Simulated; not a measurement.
# Optical spectrum of GdCu2C2 (model structure), level by level

Settings are changed, step by step, from a base run on GdCu2C2 (model structure). The structure is a model built here, which may or may not match a known phase. It was built so: All Au replaced by Cu and Si replaced by C in the I4/mmm structure of GdSi2Au2.

Main program and level: unnamed code; DFT, PBE, plane-wave PAW, default files, scalar-relativistic, independent-particle optical response without local fields.

Report form: the programs' logs are mostly left out.

## Step 1: The structure

It takes space group I4/mmm (No. 139, tetragonal). The conventional cell has a = 3.811 Å, b = 3.811 Å, c = 9.131 Å, α = 90.00°, β = 90.00°, γ = 90.00°. Nearest to Gd lie 8 C at 2.88 Å and 8 Cu at 2.97 Å. Cu has 4 C at 2.29 Å and 4 Cu at 2.70 Å and 4 Gd at 2.97 Å nearest. Nearest to C lie 1 C at 2.01 Å and 4 Cu at 2.29 Å and 4 Gd at 2.88 Å. All Au replaced by Cu and Si replaced by C in the I4/mmm structure of GdSi2Au2. Farther neighbours are not listed.

## Step 2: Relaxation

Spectra hang on bond lengths, so the cell is first brought to its minimum.

This step: DFT, PBE, plane-wave PAW, default files, scalar-relativistic, relaxation.

Contents of input.yaml:

```yaml
crystal:
  lattice:
    - [-1.90566043, 1.90566043, 4.56527613]
    - [1.90566043, -1.90566043, 4.56527613]
    - [1.90566043, 1.90566043, -4.56527613]
  atoms:
    - { symbol: Gd, position: [0.0, 0.0, 0.0], spin: 7.0 }
    - { symbol: Cu, position: [0.25, 0.75, 0.5], spin: 0.6 }
    - { symbol: Cu, position: [0.75, 0.25, 0.5], spin: 0.6 }
    - { symbol: C, position: [0.61, 0.61, 0.0] }
    - { symbol: C, position: [0.39, 0.39, 0.0] }
magnetization:
  spin_polarized: true
kpoints:
  mp_grid: { grid: [8, 8, 8] }
scf:
  occupations: { method: fermi_dirac, width: 0.05 }
hamiltonian:
  xc: pbe
  pseudopotentials: { kind: paw }
output:
  forces: true
  stress: true
relax:
  f_tol: 0.02
  max_steps: 50
  cell: {}
```

On the command line:

```console
> dft run input.yaml --threads 2 --pin off --max-ram 5120MiB --backend cpu --events-out ev --progress --plain --runs-dir out
```

Run time: 2.1 min. Hardware: 2 threads of Arm Neoverse V1, shared host; peak memory 0.57 GiB.

Relaxation path:

```tsv
step	energy less that of the first step (eV)	largest force component (eV/Å)	pressure (GPa)	volume (Å³)
1	0.0000	1.2459	-18.49	66.32
2	-0.8520	1.6666	-4.93	58.23
3	-1.0547	1.2591	14.72	53.33
4	-1.1578	1.2162	-0.68	56.80
5	-1.2375	0.1393	0.28	57.08
6	-1.2383	0.0025	0.05	57.26
7	-1.2382	0.0000	0.00	57.28
8*	-1.2295	0.0024	-0.11	57.28
9	-1.2296	0.0001	-0.01	57.24
10*	-1.2295	0.0001	-0.01	57.24
```

Relaxation steps marked * repeat the geometry before them on a plane-wave basis chosen anew for their cell, so energy and pressure can jump there.

Forces are held to the 16 operations that the run works with; a distortion that breaks them can't arise in this run.

```tsv
conventional cell, symmetrised	before	after	change
a (Å)	3.811	3.619	-5.0 %
b (Å)	3.811	3.619	-5.0 %
c (Å)	9.131	8.739	-4.3 %
volume (Å³/atom)	13.26	11.45	-13.7 %
```

The atoms that moved most (Å, as changes of fractional coordinates times the final cell):

```tsv
atom	dx	dy	dz	length
C4	0.000	0.000	-0.210	0.210
C5	0.000	0.000	0.210	0.210
```

The relaxation ends with a largest force component of 1.3e-4 eV/Å and a pressure of -0.01 GPa.

## Step 3: Spectrum

With the density converged, the vertical transitions are summed over the zone.

This step: DFT, PBE, plane-wave PAW, default files, scalar-relativistic, independent-particle optical response without local fields.

Contents of input.yaml:

```yaml
crystal:
  lattice:
    - [-1.8096587089, 1.8096587089, 4.3696393236]
    - [1.8096587089, -1.8096587089, 4.3696393236]
    - [1.8096587089, 1.8096587089, -4.3696393236]
  atoms:
    - { symbol: Gd, position: [0.0, 0.0, 0.0], spin: 7.0 }
    - { symbol: Cu, position: [0.25, 0.75, 0.5], spin: 0.6 }
    - { symbol: Cu, position: [0.75, 0.25, 0.5], spin: 0.6 }
    - { symbol: C, position: [0.5859588294, 0.5859588294, 0.0] }
    - { symbol: C, position: [0.4140411706, 0.4140411706, 0.0] }
magnetization:
  spin_polarized: true
kpoints:
  mp_grid: { grid: [11, 11, 11] }
scf:
  occupations: { method: fermi_dirac, width: 0.1 }
hamiltonian:
  xc: pbe
  pseudopotentials: { kind: paw }
output:
  optics:
    e_range: [0, 25]
    de: 0.05
    sigma: 0.15
    drude_damping: 0.1
    nscf_kmesh: { grid: [13, 13, 13] }
    bands: auto
```

It took 14 min on 2 threads; peak memory 3.2 GiB; 24 min of CPU time.

Read-outs, printed or worked out from the files:

| Property | Result |
| --- | --- |
| magnetization | 6.907 μB |
| absolute magnetization | 7.083 μB |
| site moments | 6.841, -8.63e-4, -8.63e-4, -0.02061, -0.02061 μB |
| main peak of the optical conductivity above 1 eV, first axis | 9.836 eV |
| centre of weight of the strongest loss peak in the window | 16.78 eV |
| Drude plasma energy, first axis | 4.851 eV |
| bands summed | 135 |
| spectra valid up to | 68.4862 eV |
| program's estimate of the k-sum error in Im epsilon | 0.47 % |
| electrons in the f-sum | 39.26 |

The Im ε has structure finer than the step of the table below, so its rows give means over 1 eV, whole bins alone (the curve runs from 0.3 to 25 eV). Peaks (eV: height): E ∥ x or y 3.8: 11.9; E ∥ z 1.0: 27.6, 6.8: 11.3.

The Im ε by photon energy; means over each step:

```tsv
photon energy (eV)	E ∥ x or y	E ∥ z
1	16.9	22.3
2	8.74	15.4
3	7.79	8.00
4	10.7	6.24
5	7.60	8.08
6	6.23	9.35
7	7.24	9.65
8	5.54	6.60
9	5.84	4.96
10	5.73	3.43
11	3.73	2.79
12	2.16	1.90
13	1.41	1.81
14	1.10	1.57
15	1.10	1.36
16	0.845	1.16
17	0.623	1.23
18	0.627	0.870
19	0.673	0.694
20	0.799	0.706
21	0.831	0.935
22	0.895	1.30
23	1.07	1.14
24	1.28	1.56
```

## Step 4: Functional PBEsol

Another local or semilocal functional on the same cell shows how much of the result is the choice of functional.

This step: DFT, PBEsol, plane-wave PAW, default files, scalar-relativistic, independent-particle optical response without local fields.

Edit input.yaml of step 3 so:

```diff
@@ -18,3 +18,3 @@
 hamiltonian:
-  xc: pbe
+  xc: pbesol
   pseudopotentials: { kind: paw }
```

Wall time 13 min (2 threads); peak memory 3.2 GiB.

This step gave:

```
absolute magnetization                                       : 7.075 μB
site moments                                                 : 6.838, -9.91e-5, -9.91e-5, -0.02015, -0.02015 μB
main peak of the optical conductivity above 1 eV, first axis : 9.820 eV
centre of weight of the strongest loss peak in the window    : 16.81 eV
Drude plasma energy, first axis                              : 4.877 eV
spectra valid up to                                          : 68.4152 eV
program's estimate of the k-sum error in Im epsilon          : 0.45 %
electrons in the f-sum                                       : 39.28
```

The runs together, line E ∥ x or y. The Im ε, E ∥ x or y by photon energy; read off at these points:

```tsv
photon energy (eV)	base run	functional PBEsol
1.0	16.8	17.4
2.0	8.36	8.59
3.0	8.27	8.53
3.8	11.9	11.9
4.0	11.0	11.0
5.0	7.53	7.55
6.0	6.37	6.48
7.0	7.83	7.90
8.0	5.49	5.56
9.0	5.85	5.96
10.0	5.86	5.85
11.0	3.60	3.59
12.0	2.09	2.08
13.0	1.42	1.43
14.0	1.08	1.09
15.0	1.12	1.12
16.0	0.829	0.826
17.0	0.622	0.625
18.0	0.632	0.637
19.0	0.678	0.682
20.0	0.807	0.844
21.0	0.804	0.802
22.0	0.893	0.906
23.0	1.10	1.12
24.0	1.30	1.33
25.0	1.43	1.45
```

The conductivity's main peak above 1 eV hardly moves (9.836 to 9.820 eV), the Drude plasma energy along the first axis goes from 4.85 to 4.88 eV and the centre of weight of the strongest loss peak stays at 16.8 eV, at about the same cost.

## Step 5: Cutoff, 250 eV

The plane-wave cutoff bounds the basis of the wave functions.

This step: DFT, PBE, plane-wave PAW, default files, scalar-relativistic, independent-particle optical response without local fields.

Edit input.yaml of step 4 so:

```diff
@@ -18,4 +18,6 @@
 hamiltonian:
-  xc: pbesol
+  xc: pbe
   pseudopotentials: { kind: paw }
+basis:
+  ecutwfc: 250
 output:
```

The job ended after 9.4 min (2 threads; peak memory 3.3 GiB; 15 min of CPU time).

This step gave:

```
magnetization                                                : 6.777 μB
absolute magnetization                                       : 6.941 μB
site moments                                                 : 6.724, 0.002694, 0.002694, -0.02010, -0.02010 μB
main peak of the optical conductivity above 1 eV, first axis : 10.14 eV
centre of weight of the strongest loss peak in the window    : 16.63 eV
Drude plasma energy, first axis                              : 4.484 eV
spectra valid up to                                          : 69.5344 eV
program's estimate of the k-sum error in Im epsilon          : 0.44 %
electrons in the f-sum                                       : 38.97
```

The Im ε, E ∥ x or y has structure finer than the step of the table below, so its rows give means over 0.5 eV, whole bins alone (the curve runs from 0.3 to 25 eV). Peaks (eV: height): base run 3.80: 11.9; cutoff, 250 eV 1.35: 23.3, 4.00: 11.4.

The runs together, line E ∥ x or y. The Im ε, E ∥ x or y by photon energy; means over each step:

```tsv
photon energy (eV)	base run	cutoff, 250 eV
1.0	16.8	18.8
1.5	11.2	17.9
2.0	8.53	8.47
2.5	6.34	6.32
3.0	7.89	5.57
3.5	10.1	8.37
4.0	11.0	10.8
4.5	9.40	9.06
5.0	7.58	7.60
5.5	5.94	6.11
6.0	6.30	5.44
6.5	6.87	6.09
7.0	7.63	6.71
7.5	6.17	6.76
8.0	5.45	5.43
8.5	5.47	5.06
9.0	5.84	5.23
9.5	6.13	5.79
10.0	5.85	5.70
10.5	4.92	5.10
11.0	3.66	4.00
11.5	2.79	2.90
12.0	2.13	2.31
12.5	1.67	1.78
13.0	1.41	1.44
13.5	1.21	1.26
14.0	1.09	1.02
14.5	1.09	0.995
15.0	1.12	0.955
15.5	1.03	1.02
16.0	0.835	0.941
16.5	0.688	0.767
17.0	0.619	0.642
17.5	0.601	0.584
18.0	0.632	0.592
18.5	0.632	0.608
19.0	0.676	0.620
19.5	0.710	0.753
20.0	0.803	0.841
20.5	0.864	0.810
21.0	0.815	0.809
21.5	0.838	0.839
22.0	0.889	0.899
22.5	0.989	0.934
23.0	1.09	1.08
23.5	1.15	1.22
24.0	1.29	1.27
24.5	1.37	1.36
```

The conductivity's main peak above 1 eV goes from 9.84 to 10.1 eV, the Drude plasma energy along the first axis goes from 4.85 to 4.48 eV and the centre of weight of the strongest loss peak goes from 16.8 to 16.6 eV, in 69 % of the base run's time.

## Step 6: Functional LDA

The cell stays as it is, so only the potential changes with the functional.

This step: DFT, LDA, plane-wave PAW, default files, scalar-relativistic, independent-particle optical response without local fields.

Edit input.yaml of step 5 so:

```diff
@@ -18,6 +18,4 @@
 hamiltonian:
-  xc: pbe
+  xc: lda
   pseudopotentials: { kind: paw }
-basis:
-  ecutwfc: 250
 output:
```

Run time: 13 min. Hardware: 2 threads; peak memory 3.2 GiB.

Numbers from this step:

```
magnetization                                                : 6.893 μB
absolute magnetization                                       : 7.044 μB
site moments                                                 : 6.819, 0.001158, 0.001158, -0.01879, -0.01879 μB
main peak of the optical conductivity above 1 eV, first axis : 9.805 eV
centre of weight of the strongest loss peak in the window    : 16.79 eV
Drude plasma energy, first axis                              : 4.824 eV
spectra valid up to                                          : 68.3625 eV
program's estimate of the k-sum error in Im epsilon          : 0.48 %
electrons in the f-sum                                       : 39.34
```

The runs together, line E ∥ x or y. Im ε, E ∥ x or y against photon energy; read off at these points:

```tsv
photon energy (eV)	base run	functional LDA
0.50	26.9	26.9
1.00	16.8	17.3
1.50	11.4	13.3
2.00	8.36	8.45
2.50	6.23	6.50
3.00	8.27	8.14
3.50	9.87	10.0
3.80	11.9	11.8
4.00	11.0	10.9
4.50	9.39	9.24
5.00	7.53	7.51
5.50	5.76	5.93
6.00	6.37	6.52
6.50	6.70	6.77
6.90	7.96	7.84
7.00	7.83	7.75
7.50	6.12	6.31
8.00	5.49	5.60
8.50	5.52	5.56
9.00	5.85	5.93
9.50	6.11	6.10
10.00	5.86	5.79
10.50	4.91	4.86
11.00	3.60	3.54
11.50	2.79	2.78
12.00	2.09	2.05
12.50	1.65	1.62
13.00	1.42	1.39
13.50	1.21	1.19
14.00	1.08	1.07
14.50	1.07	1.14
15.00	1.12	1.11
15.50	1.02	1.02
16.00	0.829	0.841
16.50	0.685	0.667
17.00	0.622	0.614
17.50	0.598	0.592
18.00	0.632	0.616
18.50	0.626	0.615
19.00	0.678	0.660
19.50	0.711	0.702
20.00	0.807	0.845
20.50	0.869	0.842
21.00	0.804	0.819
21.50	0.843	0.833
22.00	0.893	0.926
22.50	0.996	1.01
23.00	1.10	1.07
23.50	1.14	1.16
24.00	1.30	1.34
24.50	1.39	1.41
25.00	1.43	1.47
```

The conductivity's main peak above 1 eV goes from 9.84 to 9.80 eV, the Drude plasma energy along the first axis goes from 4.85 to 4.82 eV and the centre of weight of the strongest loss peak stays at 16.8 eV, at about the same cost.

## Step 7: Bands for a narrow window

Transitions reach only as high as the empty bands summed, and the bands left out also lower the static response.

This step: DFT, PBE, plane-wave PAW, default files, scalar-relativistic, independent-particle optical response without local fields.

Edit input.yaml of step 6 so:

```diff
@@ -18,3 +18,3 @@
 hamiltonian:
-  xc: lda
+  xc: pbe
   pseudopotentials: { kind: paw }
@@ -27,2 +27,2 @@
     nscf_kmesh: { grid: [13, 13, 13] }
-    bands: auto
+    bands: { spectra_wanted_up_to: 10 }
```

Wall time 8.7 min (2 threads); peak memory 3.6 GiB; 15 min of CPU time.

This step gave:

* magnetization: 6.907 μB
* absolute magnetization: 7.083 μB
* site moments: 6.841, -8.63e-4, -8.63e-4, -0.02061, -0.02061 μB
* main peak of the optical conductivity above 1 eV, first axis: 9.836 eV
* Drude plasma energy, first axis: 4.851 eV
* bands summed: 57
* spectra valid up to: 19.71 eV
* program's estimate of the k-sum error in Im epsilon: 0.47 %
* electrons in the f-sum: 24.30

The runs together, line E ∥ x or y. Table of Im ε, E ∥ x or y by photon energy; read off at these points:

```tsv
photon energy (eV)	base run	bands for a narrow window
1.0	16.8	16.8
2.0	8.36	8.37
3.0	8.27	8.27
3.8	11.9	11.9
4.0	11.0	11.0
5.0	7.53	7.53
6.0	6.37	6.37
7.0	7.83	7.83
8.0	5.49	5.49
9.0	5.85	5.85
10.0	5.86	5.86
11.0	3.60	-
12.0	2.09	-
13.0	1.42	-
14.0	1.08	-
15.0	1.12	-
16.0	0.829	-
17.0	0.622	-
18.0	0.632	-
19.0	0.678	-
20.0	0.807	-
21.0	0.804	-
22.0	0.893	-
23.0	1.10	-
24.0	1.30	-
25.0	1.43	-
```

The Drude plasma energy along the first axis stays at 4.85 eV, in 64 % of the base run's time.

## Step 8: Cost and result

Times are for 2 threads of Arm Neoverse V1, shared host. The runs compared:

```tsv
no.	run	Drude plasma energy, first axis (eV)	time	memory (GiB)
1	spectrum	4.851	14 min	3.2
2	functional PBEsol	4.877	13 min	3.2
3	cutoff, 250 eV	4.484	9.4 min	3.3
4	functional LDA	4.824	13 min	3.2
5	bands for a narrow window	4.851	8.7 min	3.6
```

## Step 9: Outcome

```json
{
  "main peak of the optical conductivity above 1 eV, first axis": "9.84 eV",
  "Drude plasma energy, first axis": "4.85 eV",
  "centre of weight of the strongest loss peak in the window, first axis": "16.8 eV"
}
```

What this shows: The Drude plasma energy along the first axis moves most in “cutoff, 250 eV” (-8 %). It changes by under 1 % in “functional PBEsol”, “functional LDA” and “bands for a narrow window”. Along x the bare Drude plasma energy is 4.9 eV; Re ε first rises through zero at 1.50 eV, far lower, because interband transitions screen the carriers. Im ε is 11 there, so the loss peak at that energy is weak. Across the runs of step 8 the Drude plasma energy, first axis runs from 4.48 eV (cutoff, 250 eV) to 4.88 eV (functional PBEsol), while the wall time spans a factor of 1.6. In the base run ε includes the program's bounded estimate of what the bands above those summed add. The carriers' damping of 0.1 eV is typed, not computed; at 0.8 eV the carriers give 21 % of Im ε along the first axis; the rest comes from the sum over bands, which at low energy also holds close bands and the noise of the mesh. Open f shells are treated without a Hubbard term, which puts f bands too near the Fermi level. Spin-orbit coupling is left out although heavy atoms are present. The magnetic state comes from one start and need not be the lowest. The Fermi-Dirac width of 0.1 eV acts as an electron temperature of 1200 K in the carriers' term.

[Logs are printed without paths, hosts, clocks, repeated set-up lines and the standing remarks that a program may print on its own settings, such as how far it seeks lower states.]

[Hosts, paths, dates, database ids (printed as entryN), source tags and the programs' standing remarks are cut or masked in the printed files.]
